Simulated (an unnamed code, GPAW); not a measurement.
## Polarisability and absorbance of two-dimensional GeSe2 (model structure)

Wanted: the polarisability per area and the absorbance of a GeSe2 (model structure) sheet. The cell was made here by substitution or stacking, whether or not such a phase is known. The cell is first relaxed with the unnamed code.

Method: DFT, RPBE, plane-wave PAW (GPAW data sets), scalar-relativistic, RPA, optical limit, in GPAW 26.7.0.

**1. Set-up**

The cell holds 3 atoms: 2 Se and 1 Ge. Its edges and angles: a = 3.773 Å, b = 3.773 Å, c = 29.880 Å, α = 90.0°, β = 90.0°, γ = 90.0°. All S replaced by Se in a single layer of GeS2. Vacuum lies along c. The height across the vacuum is the one that the program set for its solve, not the one typed.

**2. Relaxation**

The structure was built or cut out here, so it is relaxed before any spectrum is computed.

This step: DFT, RPBE, plane-wave PAW, default files, scalar-relativistic, relaxation (unnamed code).

Contents of input.yaml:

```yaml
crystal:
  lattice:
    - [3.77267815, 0.0, 0.0]
    - [0.0, 3.77267815, 0.0]
    - [0.0, 0.0, 18.80997154]
  atoms:
    - { symbol: Se, position: [0.0, 0.0, 0.58080497] }
    - { symbol: Se, position: [0.5, 0.5, 0.41919503] }
    - { symbol: Ge, position: [0.0, 0.5, 0.5] }
  periodic: [true, true, false]
kpoints:
  mp_grid: { grid: [6, 6, 1] }
scf:
  occupations: { method: fermi_dirac, width: 0.05 }
hamiltonian:
  xc: rpbe
output:
  forces: true
  stress: true
  write_density: true
  write_potential: true
  elf: true
  volumetric_format: npy
relax:
  f_tol: 0.02
  max_steps: 50
  cell: {}
```

Run with:

```bash
dft run input.yaml --threads 1 --pin off --max-ram 4096MiB --backend cpu --events-out ev --progress --plain --runs-dir out
```

Numbers of over 12 decimals in the logs are rounded to 6 here.

Log:

```text
Warning: crystal.periodic: the lattice vector that does not repeat stood 0.000° off the slab's normal, 18.810 Å along it as the deck builds it. The run solves the slab on a vector along the normal, 29.880 Å long, with every atom where it was (on the deck's vector they left 15.77 Å outside them, and the widest stretch free of ions among them is 1.52 Å). A fractional position that the run reports is one of the run's ce [...]
crystal.periodic: the lattice vector that does not repeat stood 0.000° off the slab's normal, 18.810 Å along it as the deck builds it. The run solves the slab on a vector along the normal, 29.880 Å long, with every atom where it was (on the deck's vector they left 15.77 Å outside them, and the widest stretch free of ions among them is 1.52 Å). A fractional position that the run reports is one of the run's cell, which [...]
Engine: dft, aarch64-unknown-linux-gnu
Pseudopotentials: kind: paw
Pseudopotential: Se, paw, valence charge 16, recommended cutoff 420 eV (normal), Se.paw
Pseudopotential: Ge, paw, valence charge 14, recommended cutoff 420 eV (normal), Ge.paw
Functional definition: RPBE
  parameter kappa = 0.804
  parameter beta = 0.066725
  exchange = rpbe_x(kappa = kappa, mu = beta*pi^2/3)
  correlation = pbe_c(beta = beta)
Crystal: 3 atoms, lattice volume = 425.282 Å³
Basis set: ecut = 420 eV, 8251 PW (Γ), exchange–correlation on 54×54×400 points (8 copies of the dense FFT grid, shifted against one another)
Bands: 28, of which v1, the nominal top of the filled ones, is band 23 counted from 1 (22 counted from 0)
Symmetry: 8 space group operations
Space group: P-4m2 (ITA 115), of the structure as read, at distance tolerance 7.5e-5 Å
k-points: 10 of 36
Non-local potential: Se, projectors of the file, l = 0: 2, l = 1: 2, l = 2: 3, l = 3: 1
Non-local potential: Ge, projectors of the file, l = 0: 2, l = 1: 2, l = 2: 3, l = 3: 1
PAW form: soft (Blöchl's): semilocal exchange-correlation on the pseudo side does not see the compensation charge
PAW frozen core: Se, regenerated for the run's functional, and the local potential with it (the file was generated under x = pbe(κ = 0.804, μ = 0.219515), c = pbe(β = 0.066725))
PAW frozen core: Ge, regenerated for the run's functional, and the local potential with it (the file was generated under x = pbe(κ = 0.804, μ = 0.219515), c = pbe(β = 0.066725))
PAW one-centre angular grid: Se, 590 points (default); XC on 64 Gauss nodes
PAW one-centre angular grid: Ge, 590 points (default); XC on 64 Gauss nodes
Initial density: superposition of atomic densities (neutral atoms: chi_scale 0, normalization atom), corrected by the library's trained network
Initial wavefunctions: pseudopotential atomic-orbital guess
Functional: x = rpbe, c = pbe(β = 0.066725)
SCF iter   1: F=—  HF=-15251.731342 eV  |F-HF|=—  |Δ(HF+E_count)|=         —  Δρ=1.37e-3  dr2=8.43e-3  ethr=1.77e-3  ⟨swp⟩=10.8  Hψ=1573  notcnv=0
preconditioner: auto → Resta (q_TF=auto, 1.883 Å⁻¹)  ε∞=1.6  [insulator: Δε(μ)=0.623 eV  Ē_g=9.706 eV  σ=0.050 eV  W_gap=1.00  n_scr=52 (ndim 8)  ℏωp=7.2 eV  f_vac=0.782  D(μ)=0.01/eV (n_scr^D=0)  ε∞_Penn≈1.6  vacuum switching on, ρ_ref=6.8e-3 e/Å³]
SCF iter   2: F=—  HF=-15251.728648 eV  |F-HF|=—  |Δ(HF+E_count)|=   2.69e-3  Δρ=6.02e-4  dr2=1.97e-3  ethr=1.83e-5  ⟨swp⟩=3.8  Hψ=752  notcnv=0  defer=2
SCF iter   3: F=—  HF=-15251.728593 eV  |F-HF|=—  |Δ(HF+E_count)|=   5.44e-5  Δρ=2.72e-4  dr2=3.72e-4  ethr=4.28e-6  ⟨swp⟩=3.1  Hψ=447  notcnv=0  defer=2
SCF iter   4: F=—  HF=-15251.728555 eV  |F-HF|=—  |Δ(HF+E_count)|=   3.89e-5  Δρ=7.18e-5  dr2=1.94e-5  ethr=8.09e-7  ⟨swp⟩=2.6  Hψ=394  notcnv=0  defer=2
SCF iter   5: F=—  HF=-15251.728437 eV  |F-HF|=—  |Δ(HF+E_count)|=   1.18e-4  Δρ=2.61e-5  dr2=7.15e-6  ethr=4.23e-8  ⟨swp⟩=3.0  Hψ=465  notcnv=0  defer=2
SCF iter   6: F=—  HF=-15251.728440 eV  |F-HF|=—  |Δ(HF+E_count)|=   2.67e-6  Δρ=9.31e-6  dr2=3.91e-7  ethr=1.55e-8  ⟨swp⟩=2.2  Hψ=411  notcnv=0  defer=2
SCF iter   7: F=-15251.728441 eV  HF=-15251.728441 eV  |F-HF|=9.16e-8  |Δ(HF+E_count)|=   1.48e-6  Δρ=2.56e-6  dr2=2.60e-8  ethr=2.17e-10  ⟨swp⟩=12.0  Hψ=1996  notcnv=0
SCF 1 converged in 7 iterations: F = -15251.728441 eV  dr2 = 2.60e-8
  greatest PAW one-centre occupation: 1.000 electrons in one spin orbital (limit 2), on the Se atom at site 0 (counted from 0), in its partial waves of l = 2
relax step   1: F+E_penalty+E_count = -15251.72844115 eV  Δ(F+E_penalty+E_count) = +0.000e0 eV  max|allowed force component| = 1.368e-1 eV/Å  Δτ_max = 0.0000 Å  P = +0.048 N/m  Ω = 425.282 Å³  fix = [c, alpha, beta]  reactions: c +0.000 N/m  (7 SCF iters, dr2 threshold 1.00e-7 eV, accepted)
Crystal: 3 atoms, lattice volume = 422.740 Å³
Basis set: ecut = 420 eV, 8219 PW (Γ), exchange–correlation on 54×54×400 points (8 copies of the dense FFT grid, shifted against one another)
Initial density: handed on by an earlier stage of this run
Initial wavefunctions: those handed on with the density
iter 1 solved again at ethr=1.63e-6 eV; its pass at ethr=3.10e-3 eV (dr2=7.50e-4 eV) is discarded
SCF iter   1: F=—  HF=-15251.729570 eV  |F-HF|=—  |Δ(HF+E_count)|=         —  Δρ=5.05e-4  dr2=7.85e-4  ethr=1.63e-6  ⟨swp⟩=3.9  Hψ=1649  notcnv=0
preconditioner: auto → Resta (q_TF=auto, 1.885 Å⁻¹)  ε∞=1.6  [insulator: Δε(μ)=0.571 eV  Ē_g=9.640 eV  σ=0.050 eV  W_gap=0.99  n_scr=52 (ndim 8)  ℏωp=7.2 eV  f_vac=0.781  D(μ)=0.01/eV (n_scr^D=0)  ε∞_Penn≈1.6  vacuum switching on, ρ_ref=6.7e-3 e/Å³]
SCF iter   2: F=—  HF=-15251.729482 eV  |F-HF|=—  |Δ(HF+E_count)|=   8.80e-5  Δρ=2.45e-4  dr2=1.70e-4  ethr=1.63e-6  ⟨swp⟩=1.2  Hψ=282  notcnv=0
SCF iter   3: F=—  HF=-15251.729415 eV  |F-HF|=—  |Δ(HF+E_count)|=   6.70e-5  Δρ=4.81e-5  dr2=1.92e-5  ethr=3.70e-7  ⟨swp⟩=2.0  Hψ=367  notcnv=0
SCF iter   4: F=—  HF=-15251.729413 eV  |F-HF|=—  |Δ(HF+E_count)|=   2.57e-6  Δρ=1.58e-5  dr2=1.81e-6  ethr=4.16e-8  ⟨swp⟩=2.9  Hψ=460  notcnv=0
SCF iter   5: F=-15251.729413 eV  HF=-15251.729413 eV  |F-HF|=6.00e-8  |Δ(HF+E_count)|=   3.16e-7  Δρ=4.84e-6  dr2=1.15e-7  ethr=6.52e-10  ⟨swp⟩=12.1  Hψ=2510  notcnv=0
SCF 2 converged in 5 iterations: F = -15251.729413 eV  dr2 = 1.15e-7
  greatest PAW one-centre occupation: 1.000 electrons in one spin orbital (limit 2), on the Se atom at site 1 (counted from 0), in its partial waves of l = 2
relax step   2: F+E_penalty+E_count = -15251.72941292 eV  Δ(F+E_penalty+E_count) = -9.718e-4 eV  max|allowed force component| = 9.340e-2 eV/Å  Δτ_max = 0.0235 Å  P = -0.016 N/m  Ω = 422.740 Å³  energy of the carried Pulay correction = +4.000e-5 eV  fix = [c, alpha, beta]  reactions: c -0.000 N/m  (5 SCF iters, dr2 threshold 3.00e-7 eV, accepted)
Crystal: 3 atoms, lattice volume = 423.849 Å³
Basis set: ecut = 420 eV, 8227 PW (Γ), exchange–correlation on 54×54×400 points (8 copies of the dense FFT grid, shifted against one another)
iter 1 solved again at ethr=2.61e-7 eV; its pass at ethr=3.10e-3 eV (dr2=1.20e-4 eV) is discarded
SCF iter   1: F=—  HF=-15251.730277 eV  |F-HF|=—  |Δ(HF+E_count)|=         —  Δρ=2.08e-4  dr2=1.33e-4  ethr=2.61e-7  ⟨swp⟩=3.9  Hψ=1590  notcnv=0
preconditioner: auto → Resta (q_TF=auto, 1.884 Å⁻¹)  ε∞=1.6  [insulator: Δε(μ)=0.572 eV  Ē_g=9.659 eV  σ=0.050 eV  W_gap=0.99  n_scr=52 (ndim 8)  ℏωp=7.2 eV  f_vac=0.782  D(μ)=0.01/eV (n_scr^D=0)  ε∞_Penn≈1.6  vacuum switching on, ρ_ref=6.8e-3 e/Å³]
SCF iter   2: F=—  HF=-15251.730281 eV  |F-HF|=—  |Δ(HF+E_count)|=   3.37e-6  Δρ=1.00e-4  dr2=2.83e-5  ethr=2.61e-7  ⟨swp⟩=1.7  Hψ=315  notcnv=0
SCF iter   3: F=—  HF=-15251.730282 eV  |F-HF|=—  |Δ(HF+E_count)|=   1.00e-6  Δρ=1.87e-5  dr2=2.52e-6  ethr=6.15e-8  ⟨swp⟩=2.0  Hψ=365  notcnv=0
SCF iter   4: F=-15251.730282 eV  HF=-15251.730282 eV  |F-HF|=4.24e-8  |Δ(HF+E_count)|=   1.09e-7  Δρ=5.82e-6  dr2=2.81e-7  ethr=6.52e-10  ⟨swp⟩=10.0  Hψ=2306  notcnv=0
SCF 3 converged in 4 iterations: F = -15251.730282 eV  dr2 = 2.81e-7
relax step   3: F+E_penalty+E_count = -15251.73028151 eV  Δ(F+E_penalty+E_count) = -8.686e-4 eV  max|allowed force component| = 2.958e-4 eV/Å  Δτ_max = 0.0097 Å  P = +0.003 N/m  Ω = 423.849 Å³  energy of the carried Pulay correction = +2.252e-5 eV  fix = [c, alpha, beta]  reactions: c +0.000 N/m  (4 SCF iters, dr2 threshold 3.00e-7 eV, accepted)
Initial wavefunctions: pseudopotential atomic-orbital guess (no wavefunctions were taken with the density)
iter 1 solved again at ethr=7.43e-7 eV; its pass at ethr=3.10e-3 eV (dr2=3.42e-4 eV) is discarded
SCF iter   1: F=—  HF=-15251.730347 eV  |F-HF|=—  |Δ(HF+E_count)|=         —  Δρ=6.14e-6  dr2=3.07e-7  ethr=7.43e-7  ⟨swp⟩=4.3  Hψ=2357  notcnv=0
eigensolver tolerance schedule: the retry pair's looser diagonalisation over-reported the residual by 1113.46 of it (diagonalisation noise at 0.36 of the residual, at the tolerance the schedule requests for it); recorded, not acted on — ethr = c·dr2/N_el stays at c = 1.0e-1
preconditioner: auto → Resta (q_TF=auto, 1.884 Å⁻¹)  ε∞=1.6  [insulator: Δε(μ)=0.573 eV  Ē_g=9.660 eV  σ=0.050 eV  W_gap=0.99  n_scr=52 (ndim 8)  ℏωp=7.2 eV  f_vac=0.782  D(μ)=0.01/eV (n_scr^D=0)  ε∞_Penn≈1.6  vacuum switching on, ρ_ref=6.8e-3 e/Å³]
SCF iter   2: F=—  HF=-15251.730257 eV  |F-HF|=—  |Δ(HF+E_count)|=   9.02e-5  Δρ=3.28e-6  dr2=6.99e-8  ethr=6.67e-10  ⟨swp⟩=3.9  Hψ=624  notcnv=0
SCF iter   3: F=—  HF=-15251.730257 eV  |F-HF|=—  |Δ(HF+E_count)|=   2.92e-8  Δρ=1.84e-6  dr2=1.09e-8  ethr=1.52e-10  ⟨swp⟩=2.0  Hψ=410  notcnv=0
SCF iter   4: F=—  HF=-15251.730257 eV  |F-HF|=—  |Δ(HF+E_count)|=   4.71e-8  Δρ=3.60e-7  dr2=5.32e-10  ethr=2.38e-11  ⟨swp⟩=2.9  Hψ=384  notcnv=0
SCF iter   5: F=—  HF=-15251.730257 eV  |F-HF|=—  |Δ(HF+E_count)|=   3.16e-9  Δρ=1.06e-7  dr2=4.34e-11  ethr=1.16e-12  ⟨swp⟩=2.6  Hψ=428  notcnv=0
SCF iter   6: F=-15251.730257 eV  HF=-15251.730257 eV  |F-HF|=3.46e-11  |Δ(HF+E_count)|=  3.89e-10  Δρ=2.80e-8  dr2=3.14e-12  ethr=1.00e-12  ⟨swp⟩=10.5  Hψ=1531  notcnv=0
SCF 4 converged in 6 iterations: F = -15251.730257 eV  dr2 = 3.14e-12
relax step   4: F+E_penalty+E_count = -15251.73025689 eV  Δ(F+E_penalty+E_count) = +2.462e-5 eV  max|allowed force component| = 1.928e-4 eV/Å  Δτ_max = 0.0000 Å  P = +0.003 N/m  Ω = 423.849 Å³  fix = [c, alpha, beta]  reactions: c +0.000 N/m  stress off target by 2.66e-3 N/m on what of the cell is left free  SCF on the basis re-selected at this cell (its energy is not comparable with the rows above)  (6 SCF iters)
basis re-selected at this cell: Δ(F+E_penalty+E_count) = +2.462e-5 eV, ΔP = -0.000 N/m vs the last step (what re-selecting the basis moved, of the pressure what is left beyond the Pulay correction that the steps carried, after the strain that the cell walked since its last selection, with what the two solves' SCF thresholds leave and, on support functions, any second-order correction that the steps lacked; it is no m [...]
WARN: The output density's exchange-correlation potential varies sharply where the density is thin. Do not read a vacuum level from v_tot or v_xc, or from such a field of the output density. On a cell that repeats whose density bears no net charge and no dipole along the vacuum's axis use v_es (v_loc + v_h of the components); under efield.dipole_correction with no amplitude use v_es + v_field, which holds any externa [...]
SCF converged after 6 iterations
Free energy (F): -15251.730257 eV
Harris-Foulkes:  -15251.730257 eV  (|F-HF|=3.46e-11)
Internal energy: -15251.730055 eV  (E = F + TS)
E sigma→0 (E₀):  -15251.730156 eV
Entropy (-TS):   -0.000201 eV (-0.067 meV/atom)
Fermi energy:    -4.654195 eV
--- Per-component energies (eV) ---
  E_band       = -1521.409593
  E_kinetic    = 344.692488
  E_local      = -87609.120215  (includes V_loc(G=0)·N_el)
  E_nonlocal   = -775.695884
  E_hartree    = 43323.886283
  E_xc         = -282.470840
  E_vxc        = -257.823103  (∫ρ·V_xc dr)
  E_paw        = -5859.896878  (= ΣΔE_a)
  E_vpaw       = 128.765387  (= ΣTr[D̂ρ^β])
  E_aug_tail   = -0.000841  (compensation charges beyond the density's cutoff)
  E_ewald      = 35607.606935
  E_core_change = -0.731105  (= ΣΔE_core)
  E_smearing   = -0.000201  (= −TS)
  E_closure    = -0.000000  (closes the sum)
  Σ components = -15251.730257   (vs F -15251.730257, Δ=0.00e0)
--- Forces (eV/Å), atoms counted from 1 ---
  atom   1  Se    -0.00000000     0.00000000     0.00019278
  atom   2  Se    -0.00000000    -0.00000000    -0.00019278
  atom   3  Ge    -0.00000000    -0.00000000    -0.00000000
  max |Σ_I F_I| component: 5.55e-17 eV/Å
--- 2D stress c σ (N/m, compression-positive) ---
        0.002656      -0.000000       0.000000
       -0.000000       0.002656      -0.000000
        0.000000      -0.000000       0.000000
  P = ½ c Tr σ = 0.0027 N/m
--- Band table (eV; the first three rows and the last of 10) ---
  k-point 0: bands = [... 19 lower, -7.8728, -7.0486, -5.3479, -5.3479, -4.3894, -3.4425, -0.5935, -0.4445, ... 1 higher]
  k-point 1: bands = [... 19 lower, -7.7717, -7.1682, -5.9656, -5.2616, -4.0740, -2.1894, -1.0013, -0.2042, ... 1 higher]
  k-point 2: bands = [... 19 lower, -7.7936, -7.5530, -6.5448, -5.0706, -4.0909, -1.4778, -0.6294, -0.4676, ... 1 higher]
  k-point 9: bands = [... 19 lower, -8.1151, -8.1151, -7.5096, -6.5679, -3.7825, -1.9636, -1.9636, 1.3059, ... 1 higher]
  the weakly bound empty levels are not read free of the cell's end (no_gap_told)
--- Relaxed structure (3 steps of the walk, 3 accepted, 1 SCFs on fresh bases) ---
  F+E_penalty+E_count = -15251.73025689 eV   max|allowed force component| = 1.928e-4 eV/Å   (the final SCF, on the basis selected at the relaxed cell)
  cell:  # Å, volume = 423.8489 Å³
    - [3.766318, 0, 0]
    - [0, 3.766318, 0.0]
    - [0, 0.0, 29.879757]
  atoms:
    - { symbol: Se, position: [0, 0, 0.366093] }
    - { symbol: Se, position: [0.5, 0.5, 0.263430] }
    - { symbol: Ge, position: [0, 0.5, 0.314761] }
```

It took 35 s on 1 thread of Arm Neoverse V2, shared host; peak memory 0.52 GiB.

With the open boundary the program solves in a cell lengthened to 29.9 Å along the normal; volumes below are of that cell.

Relaxation path:

```tsv
step	energy less that of the first step (eV)	largest force component (eV/Å)	volume (Å³)
1	0.0000	0.1368	425.28
2	-0.0010	0.0934	422.74
3	-0.0018	0.0003	423.85
4*	-0.0018	0.0002	423.85
```

Relaxation steps marked * repeat the geometry before them on a plane-wave basis chosen anew for their cell, so energy and pressure can jump there.

The run keeps the 8 symmetry operations that it works with, so distortions that break them were not tested.

```tsv
cell as run	before	after	change
a (Å)	3.773	3.766	-0.2 %
b (Å)	3.773	3.766	-0.2 %
```

The atoms that moved most (Å, along periodic axes as changes of fractional coordinates times the final cell, across vacuum about the mean position):

```tsv
atom	dx	dy	dz	length
Se2	0.000	0.000	-0.014	0.014
Se1	0.000	0.000	0.014	0.014
```

The relaxed structure:

```xyz
3
Lattice="3.7663 0.0000 0.0000 0.0000 3.7663 0.0000 0.0000 0.0000 29.8798" Properties=species:S:1:pos:R:3
Se    0.0000    0.0000   10.9388
Se    1.8832    1.8832    7.8712
Ge    0.0000    1.8832    9.4050
```

The relaxation ends with a largest force component of 1.9e-4 eV/Å.

(Part 1 of 2 ends here.)

[Machine, clock and banner lines and Python warnings are left out of the logs.]

[Logs are printed without paths, hosts, clocks, repeated set-up lines and the standing remarks that a program may print on its own settings, such as how far it seeks lower states.]

[Hosts, paths, dates, database ids (printed as entryN), source tags and the programs' standing remarks are cut or masked in the printed files.]
